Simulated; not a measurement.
**PbSe: band edges, effective masses and transport**

Wanted: the gap, valleys, effective masses and constant-relaxation-time transport of PbSe.

Program: an electronic-structure code. Level of theory: DFT r2SCAN, scalar-relativistic, plane waves, PAW; PAW set soft_1. Results are calculated unless marked as measured.

Experimental background.

For PbSe, cubic rock salt (undoped, melt-grown polycrystalline PbSe, 300 K), “Multiple valence bands convergence and strong phonon scattering lead to high thermoelectric performance in p-type PbSe” (2022, pmc:9296461) gives, by infrared diffuse reflectance: band gap (optical gap from Kubelka-Munk analysis) about 0.24 eV [optical gap from Kubelka-Munk diffuse reflectance of a polycrystalline sample …].

**1. Starting point**

The structure is cubic, space group Fm-3m (No. 225). Conventional cell: a = 6.124 Å, b = 6.124 Å, c = 6.124 Å, α = 90.00°, β = 90.00°, γ = 90.00°. Nearest to Se lie 6 Pb at 3.06 Å. Nearest to Pb lie 6 Se at 3.06 Å. Farther neighbours and most contacts between anions are not listed.

**2. A first look on a coarse mesh**

A cheap first run: it tells metal from semiconductor and sets the mesh and the occupations of what follows.

input.yaml reads:

```yaml
crystal:
  lattice:
    - [0.0, 3.062, 3.062]
    - [3.062, 0.0, 3.062]
    - [3.062, 3.062, 0.0]
  atoms:
    - { symbol: Se, position: [0.0, 0.0, 0.0] }
    - { symbol: Pb, position: [0.5, 0.5, 0.5] }
kpoints:
  mp_grid: { grid: [6, 6, 6] }
hamiltonian:
  xc: r2scan
  pseudopotentials: { kind: paw, paw: { folder: soft_1 } }
scf:
  occupations: { method: gaussian, width: 0.1 }
output:
  forces: true
  stress: true
  eigenvalues: true
```

Run with:

```sh
$ dft run input.yaml --threads 4 --pin off --max-ram 9216MiB --backend cpu --events-out ev --progress --plain --runs-dir out
```

Numbers of over 12 decimals in the logs are rounded to 6 here.

Output:

```text
Engine: dft, x86_64-unknown-linux-gnu
Pseudopotentials: kind: paw
Pseudopotential: Se, paw, valence charge 16, recommended cutoff 500 eV (meta_gga), soft_1/Se.paw
Pseudopotential: Pb, paw, valence charge 14, recommended cutoff 500 eV (meta_gga), soft_1/Pb.paw
Functional definition: r2SCAN
  parameter k0 = 0.174
  parameter k1 = 0.065
  parameter a1 = 4.9479
  exchange = r2scan_x(k0 = k0, k1 = k1, a1 = a1)
  correlation = r2scan_c
Crystal: 2 atoms, lattice volume = 57.418 Å³
Basis set: ecut = 500 eV, 1459 PW (Γ), exchange–correlation on 128×128×128 points (64 copies of the dense FFT grid, shifted against one another)
Bands: 19, of which v1, the nominal top of the filled ones, is band 15 counted from 1 (14 counted from 0)
Symmetry: 48 space group operations
Space group: Fm-3m (ITA 225), of the structure as read, at distance tolerance 3.9e-5 Å
k-points: 16 of 216
Non-local potential: Se, projectors of the file, l = 0: 2, l = 1: 2, l = 2: 3, l = 3: 1
Non-local potential: Pb, projectors of the file, l = 0: 2, l = 1: 2, l = 2: 2, l = 3: 1
PAW form: soft (Blöchl's): semilocal exchange-correlation on the pseudo side does not see the compensation charge
PAW frozen core: Se, regenerated for the run's functional (the file was generated under x = pbe(κ = 0.804, μ = 0.219515), c = pbe(β = 0.066725))
PAW frozen core: Pb, regenerated for the run's functional (the file was generated under x = pbe(κ = 0.804, μ = 0.219515), c = pbe(β = 0.066725))
PAW one-centre angular grid: Se, 590 points (default); XC on 160 Gauss nodes
PAW one-centre angular grid: Pb, 590 points (default); XC on 160 Gauss nodes
Initial density: superposition of atomic densities (chi_scale 0.1, normalization cell, long waves kept (reshape's long-wave potential 0.00 eV rms))
Initial wavefunctions: pseudopotential atomic-orbital guess
Functional: x = r2scan, c = r2scan; τ floored in thin density (d = 2e-4 eV/Å³)
iter 1 solved again at ethr=1.83e-3 eV; its pass at ethr=3.10e-3 eV (dr2=5.48e-1 eV) is discarded
SCF iter   1: F=—  HF=-17402.467715 eV  |F-HF|=—  |Δ(HF+E_count)|=         —  Δρ=2.46e-2  dr2=5.47e-1  dr2_τ=9.11e-3  ethr=1.83e-3  ⟨swp⟩=1.0  Hψ=2001  notcnv=0
preconditioner: auto → none  [insulator: Δε(μ)=0.704 eV  Ē_g=16.047 eV  σ=0.100 eV  W_gap=1.00  n_scr=14 (ndim 8)  ℏωp=21.9 eV  f_vac=0.000  D(μ)=0.00/eV (n_scr^D=0)  ε∞_Penn≈2.9]
SCF iter   2: F=—  HF=-17402.394933 eV  |F-HF|=—  |Δ(HF+E_count)|=   7.28e-2  Δρ=1.04e-2  dr2=5.30e-2  dr2_τ=5.78e-3  ethr=1.82e-3  ⟨swp⟩=2.8  Hψ=481  notcnv=0
SCF iter   3: F=—  HF=-17402.396706 eV  |F-HF|=—  |Δ(HF+E_count)|=   1.77e-3  Δρ=4.75e-3  dr2=1.26e-2  dr2_τ=3.00e-4  ethr=1.77e-4  ⟨swp⟩=2.0  Hψ=736  notcnv=0
SCF iter   4: F=—  HF=-17402.399615 eV  |F-HF|=—  |Δ(HF+E_count)|=   2.91e-3  Δρ=1.01e-3  dr2=3.68e-4  dr2_τ=1.95e-5  ethr=4.21e-5  ⟨swp⟩=2.0  Hψ=384  notcnv=0
SCF iter   5: F=—  HF=-17402.399809 eV  |F-HF|=—  |Δ(HF+E_count)|=   1.94e-4  Δρ=2.08e-4  dr2=9.19e-6  dr2_τ=6.37e-7  ethr=1.23e-6  ⟨swp⟩=2.0  Hψ=533  notcnv=0
SCF iter   6: F=—  HF=-17402.399813 eV  |F-HF|=—  |Δ(HF+E_count)|=   3.60e-6  Δρ=3.70e-5  dr2=7.31e-7  dr2_τ=4.00e-8  ethr=3.06e-8  ⟨swp⟩=2.0  Hψ=544  notcnv=0
SCF iter   7: F=-17402.399812 eV  HF=-17402.399813 eV  |F-HF|=3.37e-8  |Δ(HF+E_count)|=   9.65e-8  Δρ=8.24e-6  dr2=5.25e-8  dr2_τ=1.58e-9  ethr=3.33e-10  ⟨swp⟩=6.9  Hψ=1548  notcnv=0
SCF 1 converged in 7 iterations: F = -17402.399812 eV  dr2 = 5.25e-8
  greatest PAW one-centre occupation: 1.000 electrons in one spin orbital (limit 2), on the Se atom at site 0 (counted from 0), in its partial waves of l = 2
SCF converged after 7 iterations
Free energy (F): -17402.399812 eV
Harris-Foulkes:  -17402.399813 eV  (|F-HF|=3.37e-8)
Internal energy: -17402.399812 eV  (E = F + TS)
E sigma→0 (E₀):  -17402.399812 eV
Entropy (-TS):   -0.000000 eV (-0.000 meV/atom)
Fermi energy:    9.082325 eV
--- Per-component energies (eV) ---
  E_band       = -449.380500
  E_kinetic    = 402.945622
  E_local      = -3724.024017  (includes V_loc(G=0)·N_el)
  E_nonlocal   = -48.662527
  E_hartree    = 1813.797043
  E_xc         = -275.952614
  E_vxc        = -250.208976  (∫ρ·V_xc dr)
  E_paw        = -12559.324401  (= ΣΔE_a)
  E_vpaw       = -472.668248  (= ΣTr[D̂ρ^β])
  E_aug_tail   = -0.000029  (compensation charges beyond the density's cutoff)
  E_vtau       = 15.651623  (kinetic-family band-sum trace: ∫τ·v_τ [+ j·A + Jᵃ·Aᵃ] dr)
  E_ewald      = -3010.379432
  E_core_change = -0.799458  (= ΣΔE_core)
  E_smearing   = -0.000000  (= −TS)
  E_closure    = 0.000000  (closes the sum)
  Σ components = -17402.399812   (vs F -17402.399812, Δ=0.00e0)
--- Forces (eV/Å), atoms counted from 1 ---
  atom   1  Se    -0.00000000     0.00000000    -0.00000000
  atom   2  Pb     0.00000000     0.00000000     0.00000000
  max |Σ_I F_I| component: 5.34e-29 eV/Å
--- Stress (GPa, compression-positive) ---
        1.395056       0.000000      -0.000000
        0.000000       1.395056       0.000000
       -0.000000      -0.000000       1.395056
  P = ⅓ Tr σ = 1.3951 GPa (13.951 kbar)
--- Band table (eV; the first three rows and the last of 16) ---
  k-point 0: bands = [... 11 lower, 2.4392, 6.7592, 6.7592, 6.7592, 13.8258, 13.8258, 13.8258, 15.7481]
  k-point 1: bands = [... 11 lower, 1.7058, 6.8363, 6.8363, 7.2874, 12.2226, 12.7344, 12.7344, 15.5292]
  k-point 2: bands = [... 11 lower, 0.4007, 7.0392, 7.0392, 8.1438, 10.3836, 11.3056, 11.3056, 16.3264]
  k-point 15: bands = [... 11 lower, 0.7069, 4.0033, 4.8610, 7.0662, 12.0274, 13.4964, 14.6600, 15.7647]
```

Elapsed: 3.2 s, on 4 threads of Intel Xeon at 2.50GHz (Skylake/Cascade Lake), shared host; peak memory 0.49 GiB.

Numbers from this step:

```yaml
free_energy: -17402.3998 eV
pressure: 1.395 GPa
energy_per_atom: -8701.1999 eV
volume_per_atom: 28.71 Å³/atom
vbm_k: 0, 0, -0.5
cbm_k: 0, 0, -0.5
gap_on_the_ground_state_mesh: 0.5862 eV
direct_gap_on_the_ground_state_mesh: 0.5862 eV
```

The cell starts compressed (1.4 GPa), and the mesh shows a gap of 0.59 eV.

**3. Relaxing the structure**

Gaps and masses hang on the geometry, which is therefore relaxed at this level first.

input.yaml, the sections that differ from step 2:

```yaml
kpoints:
  mp_grid: { grid: [8, 8, 8] }
scf:
  occupations: { method: gaussian, width: 0.02 }
relax:
  adjacent_minimum: "off"
  f_tol: 0.005
  max_steps: 80
  cell: { stress_tol: 0.05 }
# crystal, hamiltonian, output: as in step 2
```

Output:

```text
[...]
Crystal: 2 atoms, lattice volume = 57.418 Å³
Basis set: ecut = 500 eV, 1459 PW (Γ), exchange–correlation on 128×128×128 points (64 copies of the dense FFT grid, shifted against one another)
Bands: 19, of which v1, the nominal top of the filled ones, is band 15 counted from 1 (14 counted from 0)
Symmetry: 48 space group operations
[...]
k-points: 29 of 512
[...]
SCF iter   7: F=-17402.397828 eV  HF=-17402.397828 eV  |F-HF|=3.69e-8  |Δ(HF+E_count)|=   1.89e-7  Δρ=8.57e-6  dr2=5.83e-8  dr2_τ=1.74e-9  ethr=3.33e-10  ⟨swp⟩=6.9  Hψ=2731  notcnv=0
SCF 1 converged in 7 iterations: F = -17402.397828 eV  dr2 = 5.83e-8
[...]
relax step   1: F+E_penalty+E_count = -17402.39782767 eV  Δ(F+E_penalty+E_count) = +0.000e0 eV  max|allowed force component| = 7.596e-29 eV/Å  Δτ_max = 0.0000 Å  P = +1.420 GPa  Ω = 57.418 Å³  (7 SCF iters, dr2 threshold 1.00e-7 eV, accepted)
Crystal: 2 atoms, lattice volume = 59.759 Å³
Basis set: ecut = 500 eV, 1471 PW (Γ), exchange–correlation on 128×128×128 points (64 copies of the dense FFT grid, shifted against one another)
[...]
SCF iter   7: F=-17402.402408 eV  HF=-17402.402408 eV  |F-HF|=5.81e-8  |Δ(HF+E_count)|=   7.19e-8  Δρ=1.19e-5  dr2=1.43e-7  dr2_τ=2.36e-9  ethr=6.67e-10  ⟨swp⟩=5.9  Hψ=2406  notcnv=0
SCF 2 converged in 7 iterations: F = -17402.402408 eV  dr2 = 1.43e-7
relax step   2: F+E_penalty+E_count = -17402.40240801 eV  Δ(F+E_penalty+E_count) = -4.580e-3 eV  max|allowed force component| = 2.731e-29 eV/Å  Δτ_max = 0.0000 Å  P = -0.697 GPa  Ω = 59.759 Å³  energy of the carried Pulay correction = -1.467e-4 eV  (7 SCF iters, dr2 threshold 2.00e-7 eV, accepted)
Crystal: 2 atoms, lattice volume = 58.968 Å³
[...]
SCF iter   6: F=-17402.404279 eV  HF=-17402.404279 eV  |F-HF|=3.35e-8  |Δ(HF+E_count)|=   2.97e-7  Δρ=7.78e-6  dr2=6.72e-8  dr2_τ=1.11e-9  ethr=6.67e-10  ⟨swp⟩=3.2  Hψ=1903  notcnv=0
SCF 3 converged in 6 iterations: F = -17402.404279 eV  dr2 = 6.72e-8
relax step   3: F+E_penalty+E_count = -17402.40427883 eV  Δ(F+E_penalty+E_count) = -1.871e-3 eV  max|allowed force component| = 6.761e-29 eV/Å  Δτ_max = 0.0000 Å  P = -0.032 GPa  Ω = 58.968 Å³  energy of the carried Pulay correction = -9.779e-5 eV  (6 SCF iters, dr2 threshold 2.00e-7 eV, accepted)
[...]
SCF iter   5: F=-17402.404387 eV  HF=-17402.404387 eV  |F-HF|=5.82e-11  |Δ(HF+E_count)|=   5.09e-9  Δρ=2.94e-7  dr2=1.86e-11  dr2_τ=2.92e-12  ethr=1.00e-12  ⟨swp⟩=6.0  Hψ=2487  notcnv=0
SCF 4 converged in 5 iterations: F = -17402.404387 eV  dr2 = 1.86e-11
relax step   4: F+E_penalty+E_count = -17402.40438659 eV  Δ(F+E_penalty+E_count) = -1.078e-4 eV  max|allowed force component| = 5.052e-29 eV/Å  Δτ_max = 0.0000 Å  P = -0.030 GPa  Ω = 58.968 Å³  stress off target by 3.04e-2 GPa  SCF on the basis re-selected at this cell (its energy is not comparable with the rows above)  (5 SCF iters)
basis re-selected at this cell: Δ(F+E_penalty+E_count) = -1.078e-4 eV, ΔP = +0.002 GPa vs the last step (what re-selecting the basis moved, of the pressure what is left beyond the Pulay correction that the steps carried, after the strain that the cell walked since its last selection, with what the two solves' SCF thresholds leave and, on support functions, any second-order correction that the steps lacked; it is no m [...]
SCF converged after 5 iterations
Free energy (F): -17402.404387 eV
[...]
Internal energy: -17402.404387 eV  (E = F + TS)
E sigma→0 (E₀):  -17402.404387 eV
Fermi energy:    8.670694 eV
[...]
--- Stress (GPa, compression-positive) ---
       -0.030366      -0.000000      -0.000000
       -0.000000      -0.030366      -0.000000
       -0.000000      -0.000000      -0.030366
  P = ⅓ Tr σ = -0.0304 GPa (-0.304 kbar)
--- Band table (eV; the first three rows and the last of 29) ---
  k-point 0: bands = [... 11 lower, 1.9611, 6.4582, 6.4582, 6.4582, 13.3334, 13.3334, 13.3334, 15.3756]
  k-point 1: bands = [... 11 lower, 1.5600, 6.4996, 6.4996, 6.7482, 12.2958, 12.6680, 12.6680, 15.1664]
  k-point 2: bands = [... 11 lower, 0.6804, 6.6188, 6.6188, 7.3355, 10.8036, 11.5465, 11.5465, 15.3501]
  k-point 28: bands = [... 11 lower, 0.2308, 4.1806, 4.1806, 7.5286, 10.5470, 13.6377, 13.6377, 16.4918]
--- Relaxed structure (3 steps of the walk, 3 accepted, 1 SCFs on fresh bases) ---
  F+E_penalty+E_count = -17402.40438659 eV   max|allowed force component| = 5.052e-29 eV/Å   (the final SCF, on the basis selected at the relaxed cell)
  cell:  # Å, volume = 58.9677 Å³
    - [0, 3.089310, 3.089310]
    - [3.089310, 0, 3.089310]
    - [3.089310, 3.089310, 0]
  atoms:
    - { symbol: Se, position: [0, 0, 0] }
    - { symbol: Pb, position: [0.5, 0.5, 0.5] }
```

The job ended after 16 s (4 threads; peak memory 0.54 GiB; 45 s of CPU time).

Relaxation path:

```
step  energy less that of the first step (eV)  largest force component (eV/Å)  pressure (GPa)  volume (Å³)
   1                                   0.0000                          0.0000            1.42        57.42
   2                                  -0.0046                          0.0000           -0.70        59.76
   3                                  -0.0065                          0.0000           -0.03        58.97
  4*                                  -0.0066                          0.0000           -0.03        58.97
```

Relaxation steps marked * repeat the geometry before them on a plane-wave basis chosen anew for their cell, so energy and pressure can jump there.

The run keeps the 48 symmetry operations that it works with, so distortions that break them were not tested.

```
conventional cell, symmetrised  before  after  change
                         a (Å)   6.124  6.179  +0.9 %
                         b (Å)   6.124  6.179  +0.9 %
                         c (Å)   6.124  6.179  +0.9 %
              volume (Å³/atom)   28.71  29.48  +2.7 %
```

The relaxed structure:

```xyz
2
Lattice="0.0000 3.0893 3.0893 3.0893 0.0000 3.0893 3.0893 3.0893 0.0000" Properties=species:S:1:pos:R:3 pbc="T T T"
Se    0.0000    0.0000    0.0000
Pb    3.0893    3.0893    3.0893
```

Numbers from this step:

```
free energy                         : -17402.4044 eV
pressure                            : -0.03037 GPa
energy per atom                     : -8701.2022 eV
volume per atom                     : 29.48 Å³/atom
gap on the ground-state mesh        : 0.6742 eV
direct gap on the ground-state mesh : 0.6742 eV
```

The relaxation ends with a pressure of -0.03 GPa.

**4. Tight relaxation**

The runs that follow take small differences, which need a base closer to rest than an ordinary relaxation gives.

input.yaml, the sections that differ from step 3:

```yaml
crystal:
  lattice:
    - [0.0, 3.0893100056, 3.0893100056]
    - [3.0893100056, 0.0, 3.0893100056]
    - [3.0893100056, 3.0893100056, 0.0]
  atoms:
    - { symbol: Se, position: [0.0, 0.0, 0.0] }
    - { symbol: Pb, position: [0.5, 0.5, 0.5] }
scf:
  occupations: { method: fixed }
relax:
  adjacent_minimum: "off"
  f_tol: 0.001
  max_steps: 60
  cell: { stress_tol: 0.01 }
# kpoints, hamiltonian, output: as in step 3
```

Output:

```text
[...]
Crystal: 2 atoms, lattice volume = 58.968 Å³
Basis set: ecut = 500 eV, 1459 PW (Γ), exchange–correlation on 128×128×128 points (64 copies of the dense FFT grid, shifted against one another)
Bands: 19, of which v1, the nominal top of the filled ones, is band 15 counted from 1 (14 counted from 0)
Symmetry: 48 space group operations
[...]
k-points: 29 of 512
[...]
k-point 28: bands = [... 11 lower, 0.2381, 4.1856, 4.1856, 7.5369, 10.5560, 13.6477, 13.6477, 16.5024]
--- Relaxed structure (3 steps of the walk, 3 accepted, 1 SCFs on fresh bases) ---
[...]
cell:  # Å, volume = 58.9329 Å³
    - [0, 3.088702, 3.088702]
    - [3.088702, 0, 3.088702]
    - [3.088702, 3.088702, 0]
  atoms:
    - { symbol: Se, position: [0, 0, 0] }
    - { symbol: Pb, position: [0.5, 0.5, 0.5] }
[key lines of the parts left out:]
SCF converged after 4 iterations
Free energy (F): -17402.404390 eV
Fermi energy:    8.343526 eV
P = ⅓ Tr σ = -0.0000 GPa (-0.000 kbar)
```

Elapsed: 14 s, on 4 threads; peak memory 0.55 GiB.

Little changed from the start: no atom moved by 0.005 Å and no cell edge by 0.1 %.

This step gave:

```yaml
pressure: -1.27e-5 GPa
volume_per_atom: 29.47 Å³/atom
gap_on_the_ground_state_mesh: 0.6723 eV
direct_gap_on_the_ground_state_mesh: 0.6723 eV
```

**5. Band mesh and path**

Transport needs the bands over the whole zone. They are solved at fixed density on 16×16×16 points, with empty bands.

input.yaml reads:

```yaml
crystal:
  lattice:
    - [0.0, 3.0887023307, 3.0887023307]
    - [3.0887023307, 0.0, 3.0887023307]
    - [3.0887023307, 3.0887023307, 0.0]
  atoms:
    - { symbol: Se, position: [0.0, 0.0, 0.0] }
    - { symbol: Pb, position: [0.5, 0.5, 0.5] }
kpoints:
  mp_grid: { grid: [8, 8, 8] }
  band_path:
    path:
      - [[0.0, 0.0, 0.0], [0.5, 0.0, 0.5], [0.625, 0.25, 0.625]]
      - [[0.375, 0.375, 0.75], [0.0, 0.0, 0.0], [0.5, 0.5, 0.5], [0.5, 0.25, 0.75], [0.5, 0.0, 0.5]]
    npoints: 8
hamiltonian:
  xc: r2scan
  pseudopotentials: { kind: paw, paw: { folder: soft_1 } }
scf:
  occupations: { method: gaussian, width: 0.01 }
  n_extra_bands: 8
output:
  eigenvalues: true
  boltztrap: { nscf_kmesh: [16, 16, 16] }
checkpoint:
  read: start.run
  write: ck
  compress: false
  write_wavefunctions: false
  write_every: 100000
```

Output:

```text
[...]
Crystal: 2 atoms, lattice volume = 58.933 Å³
Basis set: ecut = 500 eV, 1459 PW (Γ), exchange–correlation on 128×128×128 points (64 copies of the dense FFT grid, shifted against one another)
Bands: 23, of which v1, the nominal top of the filled ones, is band 15 counted from 1 (14 counted from 0)
Symmetry: 48 space group operations
[...]
k-points: 29 of 512
[...]
SCF iter   2: F=-17402.404390 eV  HF=-17402.404390 eV  |F-HF|=7.28e-12  |Δ(HF+E_count)|=   7.90e-9  Δρ=1.08e-7  dr2=6.19e-12  dr2_τ=1.51e-12  ethr=1.00e-12  ⟨swp⟩=5.8  Hψ=2528  notcnv=0
SCF 1 converged in 2 iterations: F = -17402.404390 eV  dr2 = 6.19e-12
[...]
NSCF: frozen V_eff on 50 k-points
[...]
SCF converged after 2 iterations
Free energy (F): -17402.404390 eV
[...]
Internal energy: -17402.404390 eV  (E = F + TS)
E sigma→0 (E₀):  -17402.404390 eV
Fermi energy:    8.679701 eV
[...]
--- Band table (eV; the first three rows and the last of 29) ---
  k-point 0: bands = [... 11 lower, 1.9716, 6.4648, 6.4648, 6.4648, 13.3442, 13.3442, 13.3442, 15.3838, ... 4 higher]
  k-point 1: bands = [... 11 lower, 1.5696, 6.5063, 6.5063, 6.7555, 12.3058, 12.6780, 12.6780, 15.1748, ... 4 higher]
  k-point 2: bands = [... 11 lower, 0.6884, 6.6256, 6.6256, 7.3440, 10.8128, 11.5555, 11.5555, 15.3588, ... 4 higher]
  k-point 28: bands = [... 11 lower, 0.2381, 4.1856, 4.1856, 7.5369, 10.5560, 13.6477, 13.6477, 16.5024, ... 4 higher]
```

It took 9.6 s on 4 threads; peak memory 0.51 GiB; 33 s of CPU time.

The electronic bands at the labelled points (eV, zero at the Fermi level of the run; v1 is the highest filled band, c1 the lowest empty one):

| point | v3 | v2 | v1 | c1 | c2 | c3 | c4 |
| --- | --- | --- | --- | --- | --- | --- | --- |
| Γ | -2.21 | -2.21 | -2.21 | 4.67 | 4.67 | 4.67 | 6.70 |
| halfway | -2.92 | -2.92 | -1.92 | 2.34 | 4.69 | 4.73 | 4.73 |
| X | -5.23 | -3.53 | -3.53 | 3.82 | 5.57 | 5.57 | 6.04 |
| halfway | -5.13 | -3.40 | -3.28 | 3.94 | 5.05 | 5.34 | 5.87 |
| U | -4.83 | -3.03 | -2.67 | 3.37 | 3.95 | 5.43 | 5.94 |
| jump to K | -4.83 | -3.03 | -2.67 | 3.37 | 3.95 | 5.43 | 5.94 |
| halfway | -3.19 | -1.73 | -0.77 | 1.27 | 2.13 | 4.21 | 7.23 |
| Γ | -2.21 | -2.21 | -2.21 | 4.67 | 4.67 | 4.67 | 6.70 |
| halfway | -2.05 | -2.05 | -1.34 | 2.13 | 2.88 | 2.88 | 6.68 |
| L | -1.82 | -1.82 | -0.34 | 0.34 | 1.66 | 1.66 | 8.73 |
| halfway | -3.52 | -3.15 | -1.16 | 1.39 | 3.38 | 4.04 | 7.75 |
| W | -4.49 | -4.49 | -1.14 | 1.88 | 4.97 | 4.97 | 7.82 |
| halfway | -5.03 | -3.85 | -2.54 | 3.78 | 4.20 | 5.71 | 6.14 |
| X | -5.23 | -3.53 | -3.53 | 3.82 | 5.57 | 5.57 | 6.04 |

The electronic bands as a text plot (rows in eV, shown from -5.2 to 4.7 only):

```
    4.5 |+++++++  +         ++++   ++++++              ++   + +
    4.1 | +     +++    ++++     +++  +   ++           ++     +++
    3.7 |          ++++  +               ++                  +  +
    3.3 |       ++        ++       ++      +         ++
    2.9 |                        ++++      ++        +
    2.4 |  ++ ++           +++               ++     +       +
    2.0 |    +                +++++         +  +  +++    +++
    1.6 |                   ++               ++ ++++   ++
    1.2 |                     +++                    ++
    0.8 |                                      +    +
    0.4 |                                       ++++
    0.0 |
   -0.5 |                                       ****
   -0.9 |                     ***            ***    *
   -1.3 |  ***              **   **         *        *******
   -1.7 |                     *******      *   *****        *
   -2.1 |**   **           ***     ************   ***
   -2.5 |  ***            **       **               **       *
   -3.0 |     ****      ***      **                  **       *
   -3.4 |       *********       *                     *        **
   -3.8 |                     **                       *     ***
   -4.2 |         *         **                          ** **
   -4.6 |                  *                             ****
   -5.0 |          ********                                  ****
         Γ           X  U|K            Γ         L        W     X
```

On this path the gap is direct, 0.67 eV, with the valence top at L and the conduction bottom at L.

[end of part 1 of 2]

[Launcher and loader lines and one remark on files are left out of these logs.]

[Logs are printed without paths, hosts, clocks, repeated set-up lines and the standing remarks that a program may print on its own settings, such as how far it seeks lower states.]

[Hosts, paths, dates, database ids (printed as entryN), source tags and the programs' standing remarks are cut or masked in the printed files.]
